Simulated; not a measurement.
# The transverse T2 Raman line of zinc-blende GaAs as a pressure gauge: Grüneisen parameter and shift per GPa from LDA

A Raman spectrum can show that a piece of GaAs is under pressure, because compression stiffens the bonds and moves the zone-centre optical line upwards. To turn the shift into a pressure, we need the coefficient $\mathrm d\omega/\mathrm dP$ and the range over which it may be treated as constant. Both follow from frequencies and pressures computed at a few volumes.

## From volume to pressure

The starting point is two logarithmic derivatives with respect to volume, the mode Grüneisen parameter and the bulk modulus:

$$\gamma=-\frac{\mathrm d\ln\omega}{\mathrm d\ln V},\qquad B=-\frac{\mathrm dP}{\mathrm d\ln V}.$$

Dividing one by the other eliminates the volume:

$$\frac{\mathrm d\omega}{\mathrm dP}=\frac{\gamma\,\omega}{B}.$$

This is exact for hydrostatic compression. Approximations enter when it is carried over a finite range. With $L=\ln(V/V_0)$, a constant $\gamma$ integrates to a power law, and a linear drift $\gamma'=\mathrm d\gamma/\mathrm d\ln V$ adds a quadratic term:

$$\omega=\omega_0\left(\frac{V}{V_0}\right)^{-\gamma},\qquad \ln\omega=\ln\omega_0-\gamma L-\tfrac12\gamma'L^2.$$

The usual gauge is cruder, since it holds $\gamma\omega/B$ at its rest value and is linear in $P$. Differentiating the coefficient once more shows what is lost:

$$\frac{\mathrm d^2\omega}{\mathrm dP^2}=\frac{\mathrm d\omega}{\mathrm dP}\,\frac{1}{B}\left(\gamma-\frac{\mathrm dB}{\mathrm dP}-\frac{\gamma'}{\gamma}\right).$$

For tetrahedral semiconductors $\mathrm dB/\mathrm dP$ is roughly 4 to 5, so a mode with $\gamma$ near one has a shift that bends below the straight line.

## The computed crystal

| quantity | symbol | value | unit | origin |
| --- | --- | --- | --- | --- |
| volume ratio of the withheld run | $V^*/V_0$ | 0.92 | – | imposed in the run |
| its pressure | $P^*$ | 7.513 | GPa | computed [1] |
| shift read from a spectrum | $\Delta\omega$ | 2 | cm⁻¹ | chosen condition |

[1] Computed: unnamed code, plane waves and PAW, LDA, linear response at the zone centre, on cells relaxed at the same level.

Frequency and pressure near rest (shape and atoms relaxed at each volume) (computed: unnamed code, plane waves and PAW, LDA, linear response at the zone centre, on cells relaxed at the same level):

| V/V₀ | ln(V/V₀) | P (GPa) | ω (cm⁻¹) | ln ω |
| --- | --- | --- | --- | --- |
| 0.98 | −0.02020 | 1.577 | 275.49 | 5.61855 |
| 1.00 | 0.00000 | 0.003 | 268.79 | 5.59393 |
| 1.02 | 0.01980 | −1.402 | 262.33 | 5.56960 |

The frequencies are harmonic and transverse, taken about the LDA's own static volume. Symmetry fixes the atomic positions in zinc-blende, so volume is the only structural variable here.

## Coefficients at rest

Central differences between the outer rows give

$$\gamma=-\frac{5.56960-5.61855}{0.01980-(-0.02020)}=1.224,$$

$$B_0=-\frac{(-1.402-1.577)\ \text{GPa}}{0.01980-(-0.02020)}=74.47\ \text{GPa}.$$

The shift for each GPa is therefore

$$\frac{\mathrm d\omega}{\mathrm dP}=\frac{1.224\times268.79\ \text{cm}^{-1}}{74.47\ \text{GPa}}=4.42\ \text{cm}^{-1}/\text{GPa}.$$

The drift comes from the one-sided slopes, which belong to the midpoints of their intervals:

$$\gamma_-=-\frac{5.59393-5.61855}{0.02020}=1.219,\qquad \gamma_+=-\frac{5.56960-5.59393}{0.01980}=1.229,$$

$$\gamma'=\frac{1.229-1.219}{(0.01980+0.02020)/2}=0.50.$$

## A strong compression

At $V^*/V_0=0.92$, $L=-0.08338$ and $L^2=0.006952$. Constant $\gamma$ gives

$$\omega^*_{(1)}=268.79\ \text{cm}^{-1}\times0.92^{-1.224}=297.7\ \text{cm}^{-1},$$

a shift of $28.9\ \text{cm}^{-1}$ from rest. With the drift,

$$\omega^*_{(2)}=268.79\ \text{cm}^{-1}\times\exp(1.224\times0.08338-0.001738)=297.2\ \text{cm}^{-1},$$

a shift of $28.4\ \text{cm}^{-1}$. The linear gauge, given the pressure of the same compressed cell, yields

$$\omega^*_{(3)}=268.79\ \text{cm}^{-1}+4.42\ \text{cm}^{-1}/\text{GPa}\times7.513\ \text{GPa}=302.0\ \text{cm}^{-1},$$

a shift of $33.2\ \text{cm}^{-1}$.

## A small measured shift

An upward shift of $2\ \text{cm}^{-1}$ stands for

$$P=\frac{2\ \text{cm}^{-1}}{4.42\ \text{cm}^{-1}/\text{GPa}}=0.452\ \text{GPa}.$$

| quantity | estimate | reference | unit | estimate less reference |
| --- | --- | --- | --- | --- |
| frequency at V/V₀ = 0.92, constant γ | 297.7 | 297.3 (a) | cm⁻¹ | +0.40 (+0.1 %) |
| frequency at V/V₀ = 0.92, γ with its drift | 297.2 | 297.3 (a) | cm⁻¹ | −0.10 (−0.0 %) |
| frequency at V/V₀ = 0.92, linear in pressure | 302.0 | 297.3 (a) | cm⁻¹ | +4.7 (+1.6 %) |
| shift from rest, constant γ | 28.9 | 28.5 (a) | cm⁻¹ | +0.40 (+1.4 %) |
| frequency at rest, against measurement (context) | 268.79 | 268 (b) | cm⁻¹ | +0.79 (+0.3 %) |

(a) Full calculation of the withheld run, as in [1].

(b) Measured: "Allotropic Ga$_2$Se$_3$/GaSe nanostructures grown by van der Waals epitaxy: Narrow exciton lines and single-photon emission" (2023, arXiv:2310.01979); 300 K; micro-Raman, 532 nm; GaAs(001) substrate under GaSe film; substrate line seen through the GaSe film.

## Where the straight line fails

The reference at strong compression is a separate linear-response calculation at the same LDA level, so it tests the extrapolation and not the functional. Constant $\gamma$ is high by $0.40\ \text{cm}^{-1}$, and the drift removes most of this. The remaining $0.10\ \text{cm}^{-1}$ is agreement: $\gamma'$ rests on a small difference of slopes, and rounding of the rest frequency alone can move the prediction by about that much.

The linear gauge misses by $4.7\ \text{cm}^{-1}$, about a sixth of the true shift. Its cause can be seen in the compression it implies. With the rest modulus, $7.513/74.47\approx0.10$ would be the logarithmic compression, whereas the cell has only 0.08338. Ignoring the stiffening thus overstates the compression by about a fifth. Ignoring the growth of $\omega$ in $\gamma\omega/B$ acts the other way, by roughly 5 %, and leaves the observed excess.

Read in reverse, the computed shift of $28.5\ \text{cm}^{-1}$ would be reported as $28.5/4.42\approx6.4$ GPa instead of 7.513 GPa. To leading order the relative error grows in proportion to pressure, so for the $2\ \text{cm}^{-1}$ shift it is only about 1 %. This is the error of the straight line alone. An error in the LDA slope comes on top of it and does not fade at low pressure.

## Using the gauge on a real specimen

The rest frequency agrees with the line measured at 300 K on a GaAs substrate through a GaSe film, within the usual scatter of such readings. Part of this closeness is a cancellation. Warming to room temperature lowers the line by a few $\text{cm}^{-1}$, roughly, and the static calculation omits that effect. An error of this size would read as a sizeable fraction of a GPa or more, so the shift should be taken from an unstressed GaAs specimen at the same temperature, not from the computed rest frequency. Laser heating likewise lowers the line and hides pressure.

A good rest frequency does not vouch for the slope. No line measured under a known pressure enters here, so the LDA error in $\gamma/B$ remains unknown, and the 0.452 GPa found for the small shift is an LDA value without an error bar. A small relative error in $\gamma/B$ passes into the pressure at nearly the same relative size, so each per cent is worth about $0.452/100=0.0045$ GPa. A reading error of $0.5\ \text{cm}^{-1}$ changes the pressure by $0.5/4.42=0.11$ GPa, a quarter of the result. That share falls as the shift grows, whereas the share due to the slope stays. Where the pressure itself must be accurate, the slope should first be calibrated on GaAs under known hydrostatic pressure.

The coefficient holds for hydrostatic stress. In a strained film or under a contact, shear splits the degenerate mode and shifts its parts by other coefficients, so one line position no longer gives the pressure. At room temperature GaAs keeps the zinc-blende structure well beyond the strong compression used here; the gauge ends where the crystal transforms to a denser phase.

## The longitudinal partner

The same logarithmic derivative, applied to the higher-lying longitudinal mode, gives that mode's own pressure coefficient. Comparing the two lines under pressure would test how the effective charges and the electronic screening, which set their separation, change with volume.

Wall times in the study that this comes from, which may hold more runs than are used here (LDA, GaAs, 2 atoms, k-mesh 12×12×12, cutoff 420 eV), all on 4 threads of Arm Neoverse V1, shared host:

| run | runs | wall time |
| --- | --- | --- |
| cell relaxation | 2 | 5.9 to 7.7 s each |
| DFPT phonons and Raman tensors | 1 | 6.2 min |
| SCF | 9 | 1.8 to 2.3 s each |
| DFPT phonons | 9 | 15 to 63 s each |

[Starting structures of one or more of these runs were taken from the Crystallography Open Database.]
